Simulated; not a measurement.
# Bands by layer and vacuum level of the (111) face of CsCl-type SrCd (slab Sr6Cd5)

How far below the vacuum do the levels of the (111) face of CsCl-type SrCd (slab Sr6Cd5) lie, and where along the normal do they sit?

Main program and level: unnamed code; DFT, PBEsol, plane-wave PAW, default files, scalar-relativistic, in the first sound run; inputs show where later runs differ.

**1. The structure**

The cell holds 11 atoms: 6 Sr and 5 Cd. Its edges and angles: a = 5.661 Å, b = 5.661 Å, c = 24.556 Å, α = 90.0°, β = 90.0°, γ = 60.0°. It derives from SrCd. How the cell was made: not stoichiometric; both faces alike. Regions: L1, 1 atom (1 Sr); L2, 1 atom (1 Cd); L3, 1 atom (1 Sr); mid, 3 atoms (2 Sr and 1 Cd); rest, 5 atoms (3 Cd and 2 Sr). Vacuum lies along c.

**2. Bands by layer**

This is the main run. States are solved along the surface zone's path and weighed by where they lie along the normal, since photoemission sees the top layers.

input.yaml reads:

```yaml
crystal:
  lattice:
    - [5.6610968902, 0.0, 0.0]
    - [2.8305484451, 4.9026537202, 0.0]
    - [0.0, 0.0, 24.5556656378]
  atoms:
    - { symbol: Sr, position: [0.3333333333, 0.3333333333, 0.7333059774] }
    - { symbol: Cd, position: [0.6666666667, 0.6666666667, 0.6846006346] }
    - { symbol: Sr, position: [0.0, 0.0, 0.6388874948] }
    - { symbol: Cd, position: [0.3333333333, 0.3333333333, 0.5955255828] }
    - { symbol: Sr, position: [0.6666666667, 0.6666666667, 0.547059061] }
    - { symbol: Cd, position: [0.0, 0.0, 0.5] }
    - { symbol: Sr, position: [0.3333333333, 0.3333333333, 0.452940939] }
    - { symbol: Cd, position: [0.6666666667, 0.6666666667, 0.4044744172] }
    - { symbol: Sr, position: [0.0, 0.0, 0.3611125052] }
    - { symbol: Cd, position: [0.3333333333, 0.3333333333, 0.3153993654] }
    - { symbol: Sr, position: [0.6666666667, 0.6666666667, 0.2666940226] }
kpoints:
  mp_grid: { grid: [12, 12, 1] }
scf:
  occupations: { method: fermi_dirac, width: 0.05 }
  n_extra_bands: 22
hamiltonian:
  xc: pbesol
  pseudopotentials: { kind: paw }
output:
  forces: true
  write_potential: true
  volumetric_format: []
  dos:
    projected: true
    de: 0.05
    e_range: [-30, 12]
    method: { smearing: { sigma: 0.15, scheme: gaussian } }
  eigenstates:
    kpoints:
      - [-0.33333333, 0.33333333, 0.0]
      - [-0.375, 0.3125, 0.0]
      - [-0.41666667, 0.29166667, 0.0]
      - [-0.45833333, 0.27083333, 0.0]
      - [0.5, 0.25, 0.0]
      - [0.45833333, 0.22916667, 0.0]
      # [... 30 more points ...]
      - [-0.375, 0.25, 0.0]
      - [-0.35416667, 0.29166667, 0.0]
    e_range: [-8.0, 4.0]
    unfold:
      supercell_matrix: [[1, 0, 0], [0, 1, 0], [0, 0, 1]]
      layers:
        axis: 3
        edges: [0.103798, 0.382793, 0.3839, 0.6161, 0.617206, 0.896201]
```

On the command line:

```console
> dft run input.yaml --threads 8 --pin off --max-ram 20480MiB --backend cpu --events-out ev --progress --plain --runs-dir out
```

Numbers of over 12 decimals in the logs are rounded to 6 here.

Log:

```text
scf.n_extra_bands = 22 over 80 filled bands (N_el = 160.0): the run solves 102 bands
Engine: dft, aarch64-unknown-linux-gnu
Pseudopotentials: kind: paw
Pseudopotential: Sr, paw, valence charge 10, recommended cutoff 420 eV (normal), Sr.paw
Pseudopotential: Cd, paw, valence charge 20, recommended cutoff 420 eV (normal), Cd.paw
Functional definition: PBEsol
  exchange = pbesol_x
  correlation = pbesol_c
Crystal: 11 atoms, lattice volume = 681.528 Å³
Basis set: ecut = 420 eV, 13355 PW (Γ), exchange–correlation on 80×80×360 points (8 copies of the dense FFT grid, shifted against one another)
Bands: 102, of which v1, the nominal top of the filled ones, is band 80 counted from 1 (79 counted from 0)
Symmetry: 12 space group operations
Space group: P-3m1 (ITA 164), of the structure as read, at distance tolerance 8.8e-5 Å
k-points: 19 of 144
Non-local potential: Sr, projectors of the file, l = 0: 3, l = 1: 2, l = 2: 2
Non-local potential: Cd, projectors of the file, l = 0: 3, l = 1: 2, l = 2: 2, l = 3: 1
PAW form: soft (Blöchl's): semilocal exchange-correlation on the pseudo side does not see the compensation charge
PAW frozen core: Sr, regenerated for the run's functional, and the local potential with it (the file was generated under x = pbe(κ = 0.804, μ = 0.219515), c = pbe(β = 0.066725))
PAW frozen core: Cd, regenerated for the run's functional, and the local potential with it (the file was generated under x = pbe(κ = 0.804, μ = 0.219515), c = pbe(β = 0.066725))
PAW one-centre angular grid: Sr, 110 points (default); XC on 64 Gauss nodes
PAW one-centre angular grid: Cd, 590 points (default); XC on 64 Gauss nodes
Initial density: superposition of atomic densities (neutral atoms: chi_scale 0, normalization atom), corrected by the library's trained network
Initial wavefunctions: pseudopotential atomic-orbital guess
Functional: x = pbesol(κ = 0.804, μ = 0.123457), c = pbesol(β = 0.046)
SCF iter   1: F=—  HF=-61875.243466 eV  |F-HF|=—  |Δ(HF+E_count)|=         —  Δρ=2.08e-3  dr2=3.58e-2  ethr=1.77e-3  ⟨swp⟩=10.8  Hψ=9882  notcnv=0  defer=47
preconditioner: auto → LDOS  [metal: Δε(μ)=0.012 eV  Ē_g=12.259 eV  σ=0.050 eV  W_gap=0.06  n_scr=94 (ndim 8)  ℏωp=14.8 eV  f_vac=0.419  D(μ)=9.42/eV (n_scr^D=54)  β→1.0]
SCF iter   2: F=—  HF=-61875.264864 eV  |F-HF|=—  |Δ(HF+E_count)|=   2.14e-2  Δρ=2.56e-3  dr2=3.42e-2  ethr=2.24e-5  ⟨swp⟩=2.8  Hψ=4066  notcnv=0  defer=174
SCF iter   3: F=—  HF=-61875.254562 eV  |F-HF|=—  |Δ(HF+E_count)|=   1.03e-2  Δρ=6.55e-4  dr2=2.81e-3  ethr=2.14e-5  ⟨swp⟩=2.9  Hψ=3582  notcnv=0  defer=174
SCF iter   4: F=—  HF=-61875.253856 eV  |F-HF|=—  |Δ(HF+E_count)|=   7.05e-4  Δρ=1.10e-4  dr2=2.13e-4  ethr=1.76e-6  ⟨swp⟩=2.0  Hψ=2466  notcnv=0  defer=174
SCF iter   5: F=—  HF=-61875.253832 eV  |F-HF|=—  |Δ(HF+E_count)|=   2.48e-5  Δρ=7.02e-5  dr2=4.28e-5  ethr=1.33e-7  ⟨swp⟩=2.0  Hψ=2941  notcnv=0  defer=174
SCF iter   6: F=—  HF=-61875.253958 eV  |F-HF|=—  |Δ(HF+E_count)|=   1.26e-4  Δρ=2.31e-5  dr2=3.93e-6  ethr=2.67e-8  ⟨swp⟩=2.0  Hψ=3371  notcnv=0  defer=174
SCF iter   7: F=—  HF=-61875.253958 eV  |F-HF|=—  |Δ(HF+E_count)|=   3.51e-7  Δρ=1.02e-5  dr2=9.99e-7  ethr=2.46e-9  ⟨swp⟩=2.0  Hψ=3301  notcnv=0  defer=174
SCF iter   8: F=—  HF=-61875.253958 eV  |F-HF|=—  |Δ(HF+E_count)|=   3.46e-8  Δρ=4.20e-6  dr2=1.55e-7  ethr=6.25e-10  ⟨swp⟩=2.0  Hψ=2479  notcnv=0  defer=174
SCF iter   9: F=-61875.253958 eV  HF=-61875.253958 eV  |F-HF|=1.04e-8  |Δ(HF+E_count)|=   1.44e-8  Δρ=1.14e-6  dr2=1.56e-8  ethr=6.25e-11  ⟨swp⟩=19.2  Hψ=15573  notcnv=0
SCF 1 converged in 9 iterations: F = -61875.253958 eV  dr2 = 1.56e-8
  greatest PAW one-centre occupation: 1.000 electrons in one spin orbital (limit 2), on the Cd atom at site 7 (counted from 0), in its partial waves of l = 0
NSCF: frozen V_eff on 38 k-points
WARN: The output density's exchange-correlation potential varies sharply where the density is thin. Do not read a vacuum level from v_tot or v_xc, or from such a field of the output density. On a cell that repeats whose density bears no net charge and no dipole along the vacuum's axis use v_es (v_loc + v_h of the components); under efield.dipole_correction with no amplitude use v_es + v_field, which holds any externa [...]
SCF converged after 9 iterations
Free energy (F): -61875.253958 eV
Harris-Foulkes:  -61875.253958 eV  (|F-HF|=1.04e-8)
Internal energy: -61875.177156 eV  (E = F + TS)
E sigma→0 (E₀):  -61875.215557 eV
Entropy (-TS):   -0.076802 eV (-6.982 meV/atom)
Fermi energy:    3.612772 eV
--- Per-component energies (eV) ---
  E_band       = -3905.688725
  E_kinetic    = 3983.546624
  E_local      = -109952.821498  (includes V_loc(G=0)·N_el)
  E_nonlocal   = 1393.992261
  E_hartree    = 52834.841599
  E_xc         = -1900.401272
  E_vxc        = -2065.177239  (∫ρ·V_xc dr)
  E_paw        = -35927.265123  (= ΣΔE_a)
  E_vpaw       = -2934.930853  (= ΣTr[D̂ρ^β])
  E_aug_tail   = 0.000053  (compensation charges beyond the density's cutoff)
  E_ewald      = 27690.414317
  E_core_change = 2.515883  (= ΣΔE_core)
  E_smearing   = -0.076802  (= −TS)
  E_closure    = 0.000000  (closes the sum)
  Σ components = -61875.253958   (vs F -61875.253958, Δ=0.00e0)
--- Forces (eV/Å), atoms counted from 1 ---
  atom   1  Sr     0.00000000     0.00000000     0.00024931
  atom   2  Cd     0.00000000    -0.00000000     0.00529727
  atom   3  Sr     0.00000000     0.00000000     0.00799204
  atom   4  Cd    -0.00000000    -0.00000000    -0.00277114
  atom   5  Sr     0.00000000    -0.00000000    -0.09354352
  atom   6  Cd     0.00000000     0.00000000     0.00000000
  atom   7  Sr     0.00000000     0.00000000     0.09354352
  atom   8  Cd     0.00000000     0.00000000     0.00277114
  atom   9  Sr     0.00000000    -0.00000000    -0.00799204
  atom  10  Cd     0.00000000     0.00000000    -0.00529727
  atom  11  Sr     0.00000000    -0.00000000    -0.00024931
  max |Σ_I F_I| component: 2.14e-17 eV/Å
--- Band table (eV; the first three rows and the last of 19) ---
  k-point 0: bands = [... 76 lower, 2.9594, 3.3649, 3.3649, 3.6556, 4.0214, 4.0214, 4.1040, 4.6339, ... 18 higher]
  k-point 1: bands = [... 76 lower, 2.9922, 3.1959, 3.3893, 3.6682, 3.9738, 4.0281, 4.2581, 4.3754, ... 18 higher]
  k-point 2: bands = [... 76 lower, 3.0673, 3.0863, 3.2961, 3.4576, 3.8662, 4.0459, 4.3327, 4.5476, ... 18 higher]
  k-point 18: bands = [... 76 lower, 2.2776, 2.5463, 3.1410, 3.1410, 4.0529, 4.2264, 4.2264, 4.4125, ... 18 higher]
```

Wall time 43 s (8 threads of Arm Neoverse V1, shared host); peak memory 3.5 GiB.

The column dr2 measures how far the density is from self-consistency, as an energy; F and HF (Harris–Foulkes) agree once it is small.

This step gave:

```
free energy                                    : -61875.2540 eV
energy at zero smearing                        : -61875.2156 eV
smearing term TS                               : 0.07680 eV
Fermi energy                                   : 3.613 eV
symmetry operations                            : 12
zero of energy                                 : Fermi level
share of occupied states in no projected shell : 0.0552 of the occupied states in the window
DOS at the Fermi level                         : 9.233 states/eV/cell
work function, upper face                      : 2.481 eV
work function, lower face                      : 2.481 eV
```

A(k,E), total over k along the path and E. Zero: Fermi level.

Values in eV⁻¹, 12 rows by 16 columns, each cell a mean:
```
9.3 8.7 9.2 9.9 8.3 6.2 5.5 5.7 7.0 8.4 8.4 8.4 8.8 8.9 9.0 9.3
6.7 7.3 7.0 5.5 4.9 6.2 6.7 6.5 5.5 4.9 6.2 7.2 7.1 7.5 7.4 6.6
5.5 4.5 3.5 4.1 5.3 5.8 5.7 5.8 5.9 5.2 4.2 4.0 4.5 4.6 5.1 5.6
2.2 2.6 4.2 4.4 4.6 4.3 4.4 4.4 4.3 5.1 5.7 6.0 5.8 4.6 2.7 2.2
3.5 3.7 3.5 3.5 3.1 3.0 2.8 2.9 3.0 2.6 1.8 1.4 1.3 2.1 3.4 3.5
1.5 1.5 0.8 0.4 0.6 1.1 1.1 1.1 1.0 0.5 1.0 1.2 1.2 1.2 1.3 1.4
0.5 1.0 1.9 2.0 1.7 1.2 1.1 1.1 1.3 2.0 1.9 1.3 1.1 1.0 0.7 0.5
4.8 3.8 2.0 1.3 1.1 1.0 0.9 0.9 1.1 1.2 1.5 2.9 4.0 4.2 4.6 4.8
0.2 0.7 1.5 1.7 1.2 1.1 1.0 1.0 1.1 1.3 1.8 1.2 0.5 0.3 0.2 0.2
0.1 0.1 0.1 0.5 1.0 1.2 1.5 1.4 1.1 0.9 0.2 0.1 0.1 0.1 0.1 0.1
0.0 0.0 0.0 0.0 0.1 0.1 0.1 0.1 0.1 0.0 0.0 0.0 0.0 0.0 0.0 0.0
0.0 0.0 0.0 0.0 0.0 0.0 0.0 0.0 0.0 0.0 0.0 0.0 0.0 0.0 0.0 0.0
```
Columns: k along the path (Å⁻¹) from 0 to 1.75; rows upwards: E (eV) from -7.7 to 2.97.

A(k,E), top over k along the path and E. Zero: Fermi level.

Values in eV⁻¹, 12 rows by 16 columns, each cell a mean:
```
2.90 2.68 2.81 2.91 2.29 1.75 1.67 1.69 1.91 2.37 2.61 2.83 3.10 2.99 2.86 2.93
2.32 2.53 2.39 1.81 1.53 1.90 2.09 2.03 1.70 1.57 2.06 2.36 2.27 2.53 2.59 2.30
1.89 1.49 1.11 1.34 1.79 1.85 1.64 1.73 1.92 1.74 1.34 1.25 1.46 1.44 1.69 1.93
0.69 0.83 1.28 1.28 1.22 1.22 1.43 1.34 1.16 1.37 1.63 1.76 1.69 1.40 0.88 0.70
0.99 1.08 1.02 1.06 1.03 0.90 0.73 0.80 0.97 0.89 0.61 0.49 0.44 0.63 0.92 0.99
0.39 0.40 0.23 0.10 0.15 0.29 0.33 0.32 0.24 0.12 0.27 0.31 0.31 0.31 0.33 0.36
0.15 0.27 0.45 0.47 0.41 0.30 0.29 0.29 0.33 0.46 0.46 0.32 0.26 0.25 0.19 0.15
1.21 1.00 0.59 0.36 0.33 0.30 0.26 0.28 0.32 0.34 0.43 0.84 1.07 1.10 1.18 1.22
0.05 0.14 0.36 0.48 0.39 0.37 0.32 0.34 0.38 0.41 0.48 0.26 0.10 0.07 0.06 0.04
0.01 0.02 0.02 0.09 0.20 0.25 0.33 0.30 0.22 0.16 0.04 0.02 0.02 0.02 0.02 0.01
0.01 0.01 0.01 0.01 0.01 0.02 0.02 0.02 0.02 0.01 0.01 0.01 0.01 0.01 0.01 0.01
0.01 0.01 0.01 0.01 0.01 0.01 0.01 0.01 0.01 0.01 0.01 0.01 0.01 0.01 0.01 0.01
```
Columns: k along the path (Å⁻¹) from 0 to 1.75; rows upwards: E (eV) from -7.7 to 2.97.

A(k,E), middle over k along the path and E. Zero: Fermi level.

Ten even steps from '0' (0.01 eV⁻¹) to '9' (4.68 eV⁻¹), each cell a mean:
```
445678876654445666555444444544
998876776421112356766666678899
334443212333333322345566665533
333334444556776544333444322233
333222333444444333222222234333
223332221234443332233344433222
111223444333333335666666532111
222333345555555554221110133222
432233321100000011111111112344
333211000000000000011000000123
000000001111111110000111111000
000001221000000012210000000000
012333211111111111123222222110
864221110000000000112332234578
012210001111111110001134443210
000121110000000001112200000000
000001221111111111210000000000
000000001222222210000000000000
000000000000000000000000000000
000000000000000000000000000000
000000000000000000000000000000
000000000000000000000000000000
```
Columns: k along the path (Å⁻¹) from 0 to 1.75; rows upwards: E (eV) from -7.7 to 2.97.

Peaks of A(k,E) at the labelled points: for each region the eleven nearest the zero at most, each over 6 % of that point's highest, and the highest may be left out; weight and spread sum the levels within three half widths or 0.3 eV, so near peaks share levels. Peaks of the spectral function, the first 40 of 99 rows:

```
point  weight on  E (eV)  A (1/eV)  weight near the peak  rms spread of levels (eV)
    K      total    -1.6     4.855                     3                      0.126
    K      total   -1.34     8.739                     4                       0.19
    K      total   -1.08      4.91                     3                      0.127
    K      total   -0.48     8.213                     2                          0
    K      total    0.46     6.031                     3                      0.082
    K      total    0.62     9.734                     4                      0.127
    K      total     0.8     6.473                     4                      0.155
    K      total    0.98     5.869                     4                      0.204
    K      total    1.28     8.957                     3                      0.137
    K      total    1.88     10.82                     5                      0.107
    K      total    2.02      12.6                     7                      0.147
    K        top    -1.6      1.31                 0.684                      0.131
    K        top   -1.34     1.878                 1.067                      0.209
    K        top   -1.06     1.744                  0.79                      0.134
    K        top   -0.48     2.588                  0.63                          0
    K        top    0.62     3.395                 1.415                      0.127
    K        top     0.8     2.535                  1.48                      0.152
    K        top    0.98     2.093                 1.359                      0.207
    K        top    1.28     2.647                 0.935                      0.142
    K        top    1.86     4.201                 1.827                      0.097
    K        top    2.02     4.658                 2.288                       0.14
    K        top    2.24     3.537                 1.993                      0.137
    K     middle    -1.6     2.211                  1.62                      0.119
    K     middle   -1.34     4.956                 1.849                      0.158
    K     middle   -1.08     1.431                 1.409                      0.099
    K     middle   -0.48     3.007                 0.732                          0
    K     middle    0.46     2.204                 1.006                      0.085
    K     middle    0.62     2.897                 1.152                      0.117
    K     middle    0.98     1.658                 1.265                      0.176
    K     middle    1.28     3.624                 1.119                      0.126
    K     middle    1.88     2.305                 1.277                      0.118
    K     middle    2.24     6.788                 2.904                      0.103
    K     middle     2.7      3.02                 0.857                      0.116
    Γ      total   -1.98     4.104                     1                          0
    Γ      total   -0.82     5.746                     3                      0.083
    Γ      total   -0.66     9.134                     3                      0.083
    Γ      total   -0.24     8.839                     3                      0.137
    Γ      total    0.04     5.353                     3                      0.137
    Γ      total    0.42     10.74                     3                      0.039
    Γ      total    1.02     9.865                     5                      0.132
```

The DOS has structure finer than the step of the table below, so its rows give means over 1 eV, whole bins alone (the curve runs from -20.7 to 2.67 eV). Peaks (eV: height): total -18.7: 41.3, -17.7: 70.6, -8.5: 144; Cd 4d -8.5: 143; Cd 5s -3.5: 4.97; Sr 5s -3.9: 1.23, -1.0: 4.47, -0.5: 3.50, 1.3: 1.48.

* holds the states left over by the projection beside any projected weight of its own, shared among the starred shells. Table of DOS by E, zero at the Fermi level; means over each step; 7 of 8 lines; values in states/eV/cell:

```
E (eV)  total    Cd 4d    Cd 5s    Sr 5s   Sr 4d*   Cd 5p*    Sr 5p
   -20      0        0        0        0        0        0        0
   -19   11.3  0.00455   0.0212   0.0134        0   6.1e-5        0
   -18   22.9   0.0213   0.0775   0.0548        0   2.6e-4        0
   -17   1.81  0.00168  0.00164  0.00331        0   1.3e-5        0
   -16      0        0        0        0        0        0        0
   -15      0        0        0        0        0        0        0
   -14      0        0        0        0        0        0        0
   -13      0        0        0        0        0        0        0
   -12      0        0        0        0        0        0        0
   -11      0        0        0        0        0        0        0
   -10      0        0        0        0        0        0        0
    -9   20.7     20.6  0.00959   0.0361   0.0120   0.0100   0.0128
    -8   29.3     29.3   0.0193   0.0272   0.0148   0.0124   0.0159
    -7      0        0        0        0        0        0        0
    -6  0.123        0   0.0546   0.0672   1.3e-4   1.4e-4   7.9e-4
    -5   1.62  0.00314    0.825    0.757  0.00460  0.00495   0.0250
    -4   4.08   0.0168     2.92    0.987   0.0421   0.0377   0.0757
    -3   3.79   0.0147     3.25    0.254    0.130    0.109   0.0328
    -2   1.61  0.00402    0.384     1.02    0.110   0.0956  0.00486
    -1   5.77   0.0197    0.515     3.19     1.10    0.925   0.0182
     0   8.95   0.0145    0.529     1.66     3.67     3.06  0.00815
     1   10.2   0.0139    0.216    0.942     4.95     4.12  0.00337
     2   15.4   0.0135    0.214    0.834     7.79     6.50  0.00293
```

[end of part 1 of 3]

[Logs are printed without paths, hosts, clocks, repeated set-up lines and the standing remarks that a program may print on its own settings, such as how far it seeks lower states.]

[Hosts, paths, dates, database ids (printed as entryN), source tags and the programs' standing remarks are cut or masked in the printed files.]

[Maps of the electrostatic potential energy from the program leave out the sawtooth potential of an applied field or a dipole correction, so their vacuum need not be flat; work functions include it.]
